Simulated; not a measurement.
# V_B (−3) in a 54-atom cell of BP (F-43m), part 2 of 2

One charge state (−3) of a vacancy in BP (F-43m), run in a cell of 54 host atoms with 1 B taken out.

Plane-wave PAW DFT, r2SCAN; relaxation and single points of a defect supercell at fixed charge in a uniform background.

So far: The starting structure; Geometry, r2SCAN.

### 3. Levels and charges at this geometry

Level of this step: plane-wave PAW DFT, r2SCAN; single point of a charged defect supercell on the structure relaxed with r2SCAN; PAW set soft_1.

This run also reports how far each state near the gap is spread.

Input file qm3.point/input.yaml:

```yaml
crystal:
  checkpoint: "../qm3.relax.run"
  host: checkpoint
total_charge: -3
basis:
  ecutwfc: 500
  xc_grid: 2
hamiltonian:
  xc: r2scan
  pseudopotentials: { kind: paw, paw: { folder: soft_1 } }
kpoints:
  mp_grid: { grid: [2, 2, 2], shift: [0.5, 0.5, 0.5] }
scf:
  occupations: { method: fixed }
  max_iter: 80
output:
  forces: true
  eigenvalues: true
  charged_corrections:
    epsilon: 9.31
    static_epsilon: 9.42
    defect_position: [0.666667, 0.333333, 0.666667]
  eigenstates: { localisation: true }
  populations: true
checkpoint:
  read: "../qm3.relax.run"
  write: "../qm3.point.run"
  compress: false
  write_wavefunctions: false
  write_every: 100000
```

Command:

```console
$ dft run input.yaml --threads 4 --pin off --max-ram 7536MiB --backend cpu --events-out ev --progress --plain --runs-dir out
```

Numbers of over 12 decimals in the logs are rounded to 6 here.

Output:

```text
[...]
crystal.checkpoint: the structure is that of <dir>, a `relax` run, at its step 5: its result, under r2scan at a charge of -3 e; 53 atoms read, 0 with a starting moment; crystal.structure_sha256 for this input is
[...]
Crystal: 53 atoms, lattice volume = 602.196 Å³
Basis set: ecut = 500 eV, 15353 PW (Γ), exchange–correlation on 144×144×144 points (8 copies of the dense FFT grid, shifted against one another)
Bands: 161, of which v1, the nominal top of the filled ones, is band 108 counted from 1 (107 counted from 0)
Symmetry: 1 space group operations
[...]
k-points: 4 of 8 (time reversal used)
[...]
SCF iter   1: F=—  HF=-24558.054360 eV  |F-HF|=—  |Δ(HF+E_count)|=         —  Δρ=7.24e-7  dr2=3.21e-9  dr2_τ=5.22e-11  ethr=4.71e-12  ⟨swp⟩=3.0  Hψ=1521  notcnv=0
[...]
SCF iter   2: F=-24558.054360 eV  HF=-24558.054360 eV  |F-HF|=6.73e-10  |Δ(HF+E_count)|=   1.05e-9  Δρ=4.66e-7  dr2=1.33e-9  dr2_τ=1.84e-11  ethr=1.48e-12  ⟨swp⟩=2.0  Hψ=1092  notcnv=0
SCF 1 converged in 2 iterations: F = -24558.054360 eV  dr2 = 1.33e-9
[...]
SCF converged after 2 iterations
Free energy (F): -24558.054360 eV
[...]
Internal energy: -24558.054360 eV  (E = F + TS)
E sigma→0 (E₀):  -24558.054360 eV
Fermi energy:    10.740517 eV
[...]
--- Forces (eV/Å), atoms counted from 1 ---
  atom   1  B      0.00202757    -0.00201043     0.00304580
  atom   2  P      0.00791431     0.00975958    -0.00287499
  [... 6 atoms left out ...]
  atom   9  B     -0.00359923    -0.00171948     0.00926000
  [... 1 atom left out ...]
  atom  11  B      0.00736931     0.00279548     0.00273793
  [... 10 atoms left out ...]
  atom  22  P      0.01109156     0.00917751     0.01934865
  [... 1 atom left out ...]
  atom  24  P      0.00056217     0.00155201     0.00765037
  [... 3 atoms left out ...]
  atom  28  P      0.00464800    -0.00196255     0.00632527
  atom  29  B      0.00878884    -0.00927348    -0.00799634
  [... 10 atoms left out ...]
  atom  40  P      0.00544600     0.00048655     0.00260908
  atom  41  B     -0.00751667     0.00497168    -0.00516702
  [... 3 atoms left out ...]
  atom  45  B     -0.00944049    -0.00642170     0.00549668
  [... 6 atoms left out ...]
  atom  52  B      0.00454673     0.00944827     0.00691420
  [... 1 atom left out ...]
  max |Σ_I F_I| component: 7.92e-4 eV/Å
--- Charged-cell corrections in eV (Makov–Payne, q = -3.000 e, ε = 9.310 of the electrons, 9.420 with the ions) ---
[...]
E_corr1          = +2.380537  (monopole, q²α_M/2εL)
  F Makov-Payne    = n/a  (the rows are of the electrons' constant alone; dft place-levels tells what screens the charge)
[...]
--- Band table (eV) ---
[...]
[... further k-points left out ...]
--- Löwdin populations: 53 sites ---
  site symbol       q [e]
     0      B      3.6962
     1      P      4.2982
  [... 6 atoms left out ...]
     8      B      3.6987
  [... 1 atom left out ...]
    10      B      3.6994
  [... 10 atoms left out ...]
    21      P      4.7113
  [... 1 atom left out ...]
    23      P      4.7138
  [... 3 atoms left out ...]
    27      P      4.7139
    28      B      3.7010
  [... 10 atoms left out ...]
    39      P      4.7139
    40      B      3.7013
  [... 3 atoms left out ...]
    44      B      3.7009
  [... 6 atoms left out ...]
    51      B      3.6995
  [... 1 atom left out ...]
  spilling = 0.009141 (of n_electrons = 216.000000)
```

Elapsed: 23 s, on 4 threads of Arm Neoverse V1, shared host; peak memory 2.5 GiB; 91 s of CPU time.

From eigenstates.tsv, first k-point; energies on the run's zero. The participation number counts the atoms that a state is spread over, of 53; bands count from 0.

```tsv
spin	band	energy (eV)	occupation	participation	largest share on	share
both	102	8.406	2.00	47.8	P47	0.03
both	103	9.072	2.00	45.2	P24	0.04
both	104	9.072	2.00	45.2	P28	0.03
both	105	10.137	2.00	7.4	P22	0.33
both	106	10.740	2.00	11.9	P28	0.19
both	107	10.741	2.00	11.9	P40	0.20
both	108	11.442	0.00	50.8	P8	0.03
both	109	11.442	0.00	50.8	P40	0.03
both	110	11.464	0.00	49.1	P14	0.03
both	111	11.752	0.00	45.9	P36	0.03
both	112	11.752	0.00	46.0	P6	0.03
```

Under r2SCAN at the first k-point of a 2×2×2 shifted mesh, the highest filled state is spread over 12 of 53 atoms, and the lowest empty one, 0.70 eV above it, is spread over 51 of 53 atoms.

Löwdin populations of the atoms near the centre, and their excess over far atoms of the same element, which can also hold differences between inequivalent host sites (the log counts sites from 0):

```tsv
atom	distance from the centre (Å)	electrons	excess
P22	1.79	4.711	0.408
P28	1.82	4.714	0.411
P40	1.82	4.714	0.411
P24	1.82	4.714	0.411
B45	3.13	3.701	0.001
B29	3.13	3.701	0.001
B41	3.13	3.701	0.001
B52	3.14	3.700	0.000
```

From the caveats of place-levels on the r2SCAN run of this state at a 2×2×2 shifted mesh, each cut to its opening words:

- charge −3: it parts from the run at its places by a charge that spreads by about 1.5 Å along one vector (1.3 Å or more is wide), by its potential at epsilon 9.31, taken [...]
- charge −3: a band-filling correction moves a carrier to the host's band edge, which changes its energy by -0.746 eV
- charge −3: its alignment with the host at atomic sites is doubtful: the mean over the far sites moves by +0.2812 eV from their farther parts to their nearer, more than [...]

### 4. What came out

| Property | Result |
| --- | --- |
| charge | −3 |
| total moment | none, the run has no spin polarisation |
| energy gained in the first finished relaxation of this state as set up | 1.63 eV, from the randomly displaced start |
| largest displacement from the ideal sites | 0.14 Å |
| atoms nearest to the centre | P 1.79, P 1.82, P 1.82, P 1.82, B 3.13, B 3.13, B 3.13, B 3.14, B 3.14, B 3.14, B 3.14, B 3.14, B 3.14, B 3.14 Å |
| highest filled state at the first k-point | spread over 12 of 53 atoms |
| lowest empty state at the first k-point | 0.70 eV above it, spread over 51 of 53 atoms |

In words: At charge −3 the cell relaxes by 1.63 eV from its start (a figure that depends in part on that start) in its first finished relaxation; after the last one (r2SCAN) atoms stand up to 0.14 Å from the ideal sites; at the first k-point the highest filled state is spread over 12 of 53 atoms and the lowest empty one lies 0.70 eV above it. place-levels (r2SCAN) holds charge −3 at 0 μB (lowest) and 2 μB (0.63 eV over the lowest), and puts (−2/−3) at 1.35 eV (with band filling) (no change of the lowest state) above the valence top, with a gap of 1.34 eV. The energy fell by 1.629 eV from the randomly displaced start; against the sites as typed, P22 ends farthest off, by 0.14 Å, once the mean shift is taken out. Against a neutral run at the same places, place-levels reads the difference in charge as wide (1.46 Å where it is widest against the cell, wide from 1.34 Å); the carrier so read can be that of either run. Under r2SCAN at a 2×2×2 shifted mesh, the place-levels run that reads this state adds a band-filling term of -0.75 eV, which it does where it finds carriers beyond a band edge of the host. Limits: r2SCAN makes the gap too small and tends to spread out bound carriers.

[Logs are printed without paths, hosts, clocks, repeated set-up lines and the standing remarks that a program may print on its own settings, such as how far it seeks lower states.]

[Hosts, paths, dates, database ids (printed as entryN), source tags and the programs' standing remarks are cut or masked in the printed files.]

[A defect's name tells the site on which it was built; relaxed atoms can leave that site.]

[For some hosts the program warned that the k-mesh of the response run may be too coarse for force constants and the static dielectric constant; such warnings are not shown here.]
